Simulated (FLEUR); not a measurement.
# Fe3Ge: a ladder in all numerical settings together, part 3 of 3

Two starts of Fe3Ge are run at each rung of all numerical settings together. Which rung is enough?

FLEUR MaX-R8.1; PBE; all-electron FLAPW, Dirac cores, scalar-relativistic bands.

So far, largest spin moment in the muffin-tin sphere (μB): step 2 (rung 1 (Kmax 2.34 1/bohr, mesh 4×4×4), start ferro +++) 2.26; step 5 (rung 2 (Kmax 2.88 1/bohr, mesh 6×6×6), start ferri ++-) 2.19; step 6 (rung 3 (Kmax 3.6 1/bohr, mesh 8×8×8), start ferro +++) 2.27; step 7 (rung 3 (Kmax 3.6 1/bohr, mesh 8×8×8), start ferri ++-) 2.19; step 8 (rung 4 (Kmax 4.14 1/bohr, mesh 10×10×10), start ferro +++) 2.27.

## 9. Rung 4 (Kmax 4.14 1/bohr, mesh 10×10×10), start ferri ++-

inp.xml reads:

```
<?xml version="1.0" encoding="UTF-8" standalone="no"?>
<fleurInput fleurInputVersion="0.39">
   <comment>
      Fe3Ge
   </comment>
   <calculationSetup>
      <cutoffs Kmax="4.14" Gmax="12.4" GmaxXC="12.4" numbands="0"/>
      <scfLoop itmax="90" minDistance="0.00002" maxIterBroyd="15" imix="Anderson" alpha="0.05" precondParam="0.0" spinf="2.0" sdNocoIR="T"/>
      <coreElectrons ctail="T" frcor="F" kcrel="0" coretail_lmax="0"/>
      <xcFunctional name="pbe" relativisticCorrections="F"/>
      <magnetism jspins="2"/>
      <soc l_soc="F" theta="0.0" phi="0.0" spav="F"/>
      <expertModes spex="0" secvar="F"/>
      <geometryOptimization l_f="F" forcealpha="1.0" forcemix="BFGS" epsdisp="0.00001" epsforce="0.00001"/>
      <ldaU l_linMix="F" mixParam="0.05" spinf="1.0"/>
   </calculationSetup>
   <cell>
      <bzIntegration valenceElectrons="62.0" mode="hist" fermiSmearingEnergy="0.00293995">
         <kPointListSelection listName="default-1"/>
         <xi:include xmlns:xi="http://www.w3.org/2001/XInclude" href="kpts.xml"> </xi:include>
      </bzIntegration>
      <xi:include xmlns:xi="http://www.w3.org/2001/XInclude" href="sym.xml"> </xi:include>
      <bulkLattice scale="1.0">
         <bravaisMatrix>
            <row-1>    6.9173434617558840     0.0000000000000000     0.0000000000000000</row-1>
            <row-2>    0.0000000000000000     6.9173434617558840     0.0000000000000000</row-2>
            <row-3>    0.0000000000000000     0.0000000000000000     6.9173434617558840</row-3>
         </bravaisMatrix>
      </bulkLattice>
   </cell>
   <atomSpecies>
      <species name="Iron (Fe) 2.800" element="Fe" atomicNumber="26">
         <mtSphere radius="2.38" gridPoints="787" logIncrement="0.016"/>
         <atomicCutoffs lmax="10" lnonsphr="8"/>
         <electronConfig flipSpins="F">
            <coreConfig>(1s1/2) (2s1/2) (2p1/2) (2p3/2)</coreConfig>
            <valenceConfig>(3s1/2) (3p1/2) (3p3/2) (4s1/2) (3d3/2) (3d5/2)</valenceConfig>
            <stateOccupation state="(3d3/2)" spinUp="1.4" spinDown="1.0"/>
            <stateOccupation state="(3d5/2)" spinUp="3.0" spinDown="0.6"/>
         </electronConfig>
         <energyParameters s="4" p="4" d="3" f="4"/>
         <lo type="SCLO" l="0" n="3" eDeriv="0"/>
         <lo type="SCLO" l="1" n="3" eDeriv="0"/>
      </species>
      <species name="Iron (Fe) -2.800" element="Fe" atomicNumber="26">
         <mtSphere radius="2.38" gridPoints="787" logIncrement="0.016"/>
         <atomicCutoffs lmax="10" lnonsphr="8"/>
         <electronConfig flipSpins="F">
            <coreConfig>(1s1/2) (2s1/2) (2p1/2) (2p3/2)</coreConfig>
            <valenceConfig>(3s1/2) (3p1/2) (3p3/2) (4s1/2) (3d3/2) (3d5/2)</valenceConfig>
            <stateOccupation state="(3d3/2)" spinUp="1.0" spinDown="1.4"/>
            <stateOccupation state="(3d5/2)" spinUp="0.6" spinDown="3.0"/>
         </electronConfig>
         <energyParameters s="4" p="4" d="3" f="4"/>
         <lo type="SCLO" l="0" n="3" eDeriv="0"/>
         <lo type="SCLO" l="1" n="3" eDeriv="0"/>
      </species>
      <species name="Germanium (Ge)" element="Ge" atomicNumber="32">
         <mtSphere radius="2.38" gridPoints="787" logIncrement="0.016"/>
         <atomicCutoffs lmax="10" lnonsphr="8"/>
         <electronConfig flipSpins="F">
            <coreConfig>(1s1/2) (2s1/2) (2p1/2) (2p3/2) (3s1/2) (3p1/2) (3p3/2)</coreConfig>
            <valenceConfig>(4s1/2) (3d3/2) (3d5/2) (4p1/2) (4p3/2)</valenceConfig>
            <stateOccupation state="(4p1/2)" spinUp="0.333333" spinDown="0.333333"/>
            <stateOccupation state="(4p3/2)" spinUp="0.666667" spinDown="0.666667"/>
         </electronConfig>
         <energyParameters s="4" p="4" d="3" f="4"/>
      </species>
   </atomSpecies>
   <atomGroups>
      <atomGroup species="Iron (Fe) 2.800">
         <relPos label="                   1">.0000000000 1.000/2.000 1.000/2.000</relPos>
         <relPos label="                   2">1.000/2.000 1.000/2.000 .0000000000</relPos>
         <force calculate="T" relaxXYZ="TTT"/>
      </atomGroup>
      <atomGroup species="Iron (Fe) -2.800">
         <relPos label="                   3">1.000/2.000 .0000000000 1.000/2.000</relPos>
         <force calculate="T" relaxXYZ="TTT"/>
      </atomGroup>
      <atomGroup species="Germanium (Ge)">
         <relPos label="                   4">.0000000000 .0000000000 .0000000000</relPos>
         <force calculate="T" relaxXYZ="TTT"/>
      </atomGroup>
   </atomGroups>
   <output dos="F" band="F" slice="F">
      <bandDOS minEnergy="-.5*Htr" maxEnergy="0.5*Htr" sigma="0.015" storeEVData="T"/>
      <plotting iplot="0" polar="F">
         <plot TwoD="T" vec1="  1.0  0.0  0.0" vec2="  0.0  1.0  0.0" vec3="  0.0  0.0  1.0" zero="  0.0  0.0  0.0" file="plot"/>
      </plotting>
      <moessbauerParams electricFieldGradient="F" isomerShift="F" coreHyperfine="F" valenceHyperfine="F"/>
   </output>
</fleurInput>
```

crystal.txt reads:

```
Fe3Ge
&input film=F cartesian=F /
3.66050052000  0.00000000000  0.00000000000
0.00000000000  3.66050052000  0.00000000000
0.00000000000  0.00000000000  3.66050052000
1.8897261246
1.0 1.0 1.0

4
26 0.00000000000  0.50000000000  0.50000000000 : 2.800
26 0.50000000000  0.50000000000  0.00000000000 : 2.800
26 0.50000000000  0.00000000000  0.50000000000 : -2.800
32 0.00000000000  0.00000000000  0.00000000000

&kpt div1=10 div2=10 div3=10 gamma=T /
```

On the command line:

```bash
OMP_NUM_THREADS=1 inpgen -f crystal.txt > inpgen.log  # inp.xml is then edited as shown
OMP_NUM_THREADS=1 mpirun -n 4 fleur_MPI > fleur.log
```

The program printed:

```text
[banner, memory and clock lines left out]
Welcome to FLEUR        (www.flapw.de)
      MaX-Release 8.1          (www.max-centre.eu)

 ========== k-point set info ==========
 Selected k-point list: default-1
 k-point list type: mesh
 0 x 0 x 0
 Number of k points: 128

 [... set-up left out ...]
 Iteration:     1   Distance:      13.01513879 me/bohr^3
 Iteration:     2   Distance:      12.37651364 me/bohr^3
 Iteration:     3   Distance:       8.75611589 me/bohr^3
 Iteration:     4   Distance:       6.26643032 me/bohr^3
 Iteration:     5   Distance:       3.72796530 me/bohr^3
[...]
<sumOfEigenvalues value="    -3405.9037005739">
               <coreElectrons value="-3364.0390912559"/>
               <valenceElectrons value="-41.8646093180"/>
            </sumOfEigenvalues>
         [... left out ...]
            <freeEnergy value="-5917.4872769012"/>
            <extrapolationTo0K value="-5917.4853106409"/>
         </totalEnergy>
         <densityConvergence units="me/bohr^3">
            <chargeDensity spin="1" distance="0.0000123189"/>
            <chargeDensity spin="2" distance="0.0000042982"/>
            <overallChargeDensity distance="0.0000113919"/>
            <spinDensity distance="0.0000145150"/>
         </densityConvergence>
      </iteration>
```

Run time: 2.6 min. Hardware: 4 MPI ranks of Intel Xeon 6975P-C (Granite Rapids), shared host; peak memory 0.4 GiB; 10 min of CPU time.

Read from the output:

* free energy: -161023.0319 eV
* program's band gap on this mesh (in a metal only a level spacing): 0.002370 eV
* magnetization: 2.301 μB
* final state: ferrimagnetic
* largest moment: 2.182 μB

This start lies +201.3 meV a seeded atom from the first, a change of -1.3 meV since rung 3; its largest moment is 2.18 μB.

## 10. Side by side

Ladder, by row:

```csv
rung,Kmax (1/bohr),mesh,"lmax, lnonsphr",state from the first start,state from the second start,second less first (meV a seeded atom),"moment, first (μB)","moment, second (μB)","CPU time (s), all starts"
1,2.34,4x4x4,"6, 4",ferromagnetic,ferrimagnetic,216.9,2.261,2.192,58.76
2,2.88,6x6x6,"6, 6",ferromagnetic,ferrimagnetic,206.5,2.284,2.193,86.85
3,3.6,8x8x8,"8, 6",ferromagnetic,ferrimagnetic,202.7,2.272,2.186,267.2
4,4.14,10x10x10,"10, 8",ferromagnetic,ferrimagnetic,201.3,2.272,2.182,822.1
```

## 11. Outcome

```json
{
  "range of the moment in the table, first start": "2.26 to 2.28 μB",
  "range of CPU time": "59 s to 14 min",
  "range of the energy difference": "201 to 217 meV a seeded atom",
  "first rung from which all stay within 10 meV of the last, moments within 0.06 μB": "2"
}
```

In words: From rung 2 on the result stays within 5.2 meV of the last rung, inside the margin of 10 meV (5 % of the last value, 2 meV at least; moments within 0.06 μB), at 11 % of the last rung's cost. The first start ends lower on every rung, so the sign of the difference is steady; whether functional and cell give the true order is another matter. Differences are of free energies, so a wide smearing enters them.

[Logs and program files are shortened in this print: banners, set-up blocks, solver, clock and traceback lines can be left out without a mark of their own.]

[Logs are printed without paths, hosts, clocks, repeated set-up lines and the standing remarks that a program may print on its own settings, such as how far it seeks lower states.]

[Hosts, paths, dates, database ids (printed as entryN), source tags and the programs' standing remarks are cut or masked in the printed files.]

[Where a cell is said to come from a database of computed structures, the database is the Materials Project.]
